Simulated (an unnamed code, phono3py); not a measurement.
# CaO (Lime, Fm-3m): solver, mesh and scattering choices in phono3py, part 2 of 2

The second- and third-order constants of CaO (Lime) come from an earlier supercell run; what does phono3py make of them?

What experiment has found for this phase:
- thermal conductivity 27 W/m/K near room temperature (given in “Combining the AFLOW GIBBS and Elastic Libraries to efficiently and robustly screen thermo-mechanical properties of solids”, 2017, arXiv:1611.05714)
- thermal conductivity 27 W/m/K near room temperature (given in “Predicting the lattice thermal conductivity of solids by solving the Boltzmann transport equation: AFLOW - AAPL an automated, accurate and efficient framework”, 2017, arXiv:1611.05481)

The unnamed code and phono3py 4.10.0; DFT r2SCAN, scalar-relativistic, plane waves, PAW; PAW set soft_1 (the session's first sound run).

So far, κ at 300 K (W/m/K): step 3 (relaxation-time solution) 30.0; step 15 (q-mesh of the transport sums 19×19×19, solver LBTE) 31.7; step 16 (solver RTA with coherences (SMM19)) 30.1; step 17 (delta function Gaussian, sigma 0.03 THz) 29.9; step 18 (delta function Gaussian, sigma 0.05 THz) 29.9.

**20. Without the dipole term, third order supercell 3×3×3, supercell 6×6×6**

Dropping the dipole term tests how much its part of the interpolation matters for κ.

Input file phono3py.yaml:

```yaml
phono3py:
  version: "4.10.0"
  frequency_unit_conversion_factor: 15.633302
  symmetry_tolerance: 1.00000e-05

physical_unit:
  atomic_mass: "AMU"
  length: "angstrom"

space_group:
  type: "Fm-3m"
  number: 225
  Hall_symbol: "-F 4 2 3"

primitive_matrix:
- [  1.000000000000000,  0.000000000000000,  0.000000000000000 ]
- [  0.000000000000000,  1.000000000000000,  0.000000000000000 ]
- [  0.000000000000000,  0.000000000000000,  1.000000000000000 ]

supercell_matrix:
- [   3,   0,   0 ]
- [   0,   3,   0 ]
- [   0,   0,   3 ]

# [primitive_cell block left out]
unit_cell:
  lattice:
  - [     0.000000000000000,     2.397719060100000,     2.397719060100000 ] # a
  - [     2.397719060100000,     0.000000000000000,     2.397719060100000 ] # b
  - [     2.397719060100000,     2.397719060100000,     0.000000000000000 ] # c
  points:
  - symbol: Ca # 1
    coordinates: [  0.000000000000000,  0.000000000000000,  0.000000000000000 ]
    mass: 40.078000
    reduced_to: 1
  - symbol: O # 2
    coordinates: [  0.500000000000000,  0.500000000000000,  0.500000000000000 ]
    mass: 15.999000
    reduced_to: 2

# [supercell block left out]
phonon_supercell_matrix:
- [   6,   0,   0 ]
- [   0,   6,   0 ]
- [   0,   0,   6 ]

# [phonon_primitive_cell block left out]
# [phonon_supercell block left out]
nac:
  born_effective_charge:
  - # 1 (Ca)
    - [  2.326511265055114,  0.000000000000000,  0.000000000000000 ]
    - [  0.000000000000000,  2.326511265055115,  0.000000000000000 ]
    - [  0.000000000000000,  0.000000000000000,  2.326511265055115 ]
  - # 2 (O)
    - [ -2.326511265055114,  0.000000000000000,  0.000000000000000 ]
    - [  0.000000000000000, -2.326511265055115,  0.000000000000000 ]
    - [  0.000000000000000,  0.000000000000000, -2.326511265055115 ]
  dielectric_constant:
    - [  3.522235130276932,  0.000000000000000,  0.000000000000000 ]
    - [  0.000000000000000,  3.522235130276933,  0.000000000000000 ]
    - [  0.000000000000000,  0.000000000000000,  3.522235130276933 ]
  unit_conversion_factor: 14.399645
```

Launch:

```console
$ phono3py phono3py.yaml --mesh 23 23 23 --br --isotope --nonac --ts 100 300 600
```

Wall time 70 s (8 threads of Arm Neoverse V2, shared host); peak memory 0.14 GiB; 8.5 min of CPU time.

This step gave:

```
κ at 300 K            : 30.23 W/m/K
κ xx, yy, zz at 300 K : 30.23, 30.23, 30.23 W/m/K
```

W/m/K. Kappa, by row:

| T (K) | xx | yy | zz | yz | xz | xy |
| --- | --- | --- | --- | --- | --- | --- |
| 100 | 116.6 | 116.6 | 116.6 | 0 | 0 | 0 |
| 300 | 30.23 | 30.23 | 30.23 | 0 | 0 | 0 |
| 600 | 15.15 | 15.15 | 15.15 | 0 | 0 | 0 |

κ at 300 K goes from 30.0 to 30.2 W/(m K). Only the interpolation between the solved wavevectors changes, and the fewer these are, the more it matters.

**21. A changed mass, third order supercell 3×3×3, supercell 6×6×6**

Changing one mass at fixed force constants separates the effect of mass from that of bonding.

phono3py.yaml is that of step 20.

Launch:

```console
$ phono3py phono3py.yaml --mesh 23 23 23 --br --mass 40.078 8.000 --ts 100 300 600
```

The job ended after 64 s (8 threads; peak memory 0.14 GiB).

This step gave:

```
κ at 300 K            : 32.01 W/m/K
κ xx, yy, zz at 300 K : 32.01, 32.01, 32.01 W/m/K
```

W/m/K. Kappa, by row:

| T (K) | xx | yy | zz | yz | xz | xy |
| --- | --- | --- | --- | --- | --- | --- |
| 100 | 193.8 | 193.8 | 193.8 | 0 | 0 | 0 |
| 300 | 32.01 | 32.01 | 32.01 | 0 | 0 | 0 |
| 600 | 14.62 | 14.62 | 14.62 | 0 | 0 | 0 |

Without isotope scattering in either run, κ at 300 K goes from 31.8 to 32.0 W/(m K).

**22. Mass disorder, third order supercell 3×3×3, supercell 6×6×6**

A typed mass variance takes the place of the natural one on the sites of one element, as a model of more or less disorder.

phono3py.yaml is that of step 21.

Launch:

```console
$ phono3py phono3py.yaml --mesh 23 23 23 --br --isotope --mv 0.0002976 0.003 --ts 100 150 200 300 400 500 600 800
```

Elapsed: 70 s, on 8 threads; peak memory 0.14 GiB; 8.5 min of CPU time.

This step gave:

- κ at 300 K: 28.57 W/m/K
- κ xx, yy, zz at 300 K: 28.57, 28.57, 28.57 W/m/K

W/m/K. Kappa, by row:

| T (K) | xx | yy | zz | yz | xz | xy |
| --- | --- | --- | --- | --- | --- | --- |
| 100 | 112.8 | 112.8 | 112.8 | 0 | 0 | 0 |
| 150 | 61.98 | 61.98 | 61.98 | 0 | 0 | 0 |
| 200 | 43.95 | 43.95 | 43.95 | 0 | 0 | 0 |
| 300 | 28.57 | 28.57 | 28.57 | 0 | 0 | 0 |
| 400 | 21.44 | 21.44 | 21.44 | 0 | 0 | 0 |
| 500 | 17.23 | 17.23 | 17.23 | 0 | 0 | 0 |
| 600 | 14.44 | 14.44 | 14.44 | 0 | 0 | 0 |
| 800 | 10.92 | 10.92 | 10.92 | 0 | 0 | 0 |

κ at 300 K goes from 30.0 in the base run to 28.6 W/(m K).

**23. A faulty attempt, third order supercell 3×3×3, supercell 6×6×6**

This input was changed on purpose, to see how the program answers.

phono3py.yaml is that of step 22.

Launch:

```console
$ phono3py phono3py.yaml --br --ts 300
```

Elapsed: 2.7 s, on 8 threads; peak memory 0.13 GiB.

The run ended with an error.

The fault put into the input: no mesh.

**24. Outcome**

| Property | Result |
| --- | --- |
| κ at 300 K, RTA, natural isotopes, mesh 23×23×23 | 30.0 W/m/K |
| κ at 300 K, RTA, pure, mesh 23×23×23 | 31.8 W/m/K |
| κ at 300 K, LBTE, mesh 19×19×19 | 31.7 W/m/K |
| κ at 300 K, with coherences, mesh 23×23×23 | 30.1 W/m/K |
| κ at 300 K, no dipole term, mesh 23×23×23 | 30.2 W/m/K |

**Reading.** On these constants κ of CaO (Lime) at 300 K is 30.0 W/(m K) in the base run, by relaxation time; smearing and coherences move that between 29.9 and 30.1. The full solution gives 31.7 W/(m K) (phono3py, mesh 19×19×19). On the same constants and mesh the unnamed code's figure, which includes its coherence part, and phono3py's, which doesn't, differ by up to 2 %; with phono3py's own coherence part added, which is defined differently, the largest difference is 0.065 %. The last step of the mesh series (21 to 25) moves κ at 300 K by -1.0 %, while the coarsest mesh gives 88 % of the densest value. Normal processes make 60 % of the three-phonon scattering at 300 K, weighting modes by their heat capacity. A boundary length of 1 µm leaves 87 % of κ at 300 K. A boundary length of 100 µm leaves 100 % of κ at 300 K. Scaling the mass of O by 0.5 at fixed force constants, a model exercise, multiplies the isotope-free κ by 1.01. A mass variance of 0.003 on the O sites leaves 95 % of the base value. A measured thermal conductivity near room temperature is 27 W/m/K (arXiv:1611.05714); the calculated 31.7 W/m/K differs by +17 %. Four-phonon, defect and boundary scattering, which are left out, would lower the calculated value; thermal expansion is left out too. The PAW files were made for PBE and are used here under another functional, for which the program regenerates the frozen cores.

[Logs are printed without paths, hosts, clocks, repeated set-up lines and the standing remarks that a program may print on its own settings, such as how far it seeks lower states.]

[Hosts, paths, dates, database ids (printed as entryN), source tags and the programs' standing remarks are cut or masked in the printed files.]

[A step with changed settings may run another functional than the one named; its input shows which.]

[Pressures of single members of a volume series are the stress at the run's cutoff; with an incomplete basis they can lie off −dE/dV of the same runs, and they are not shown converged.]
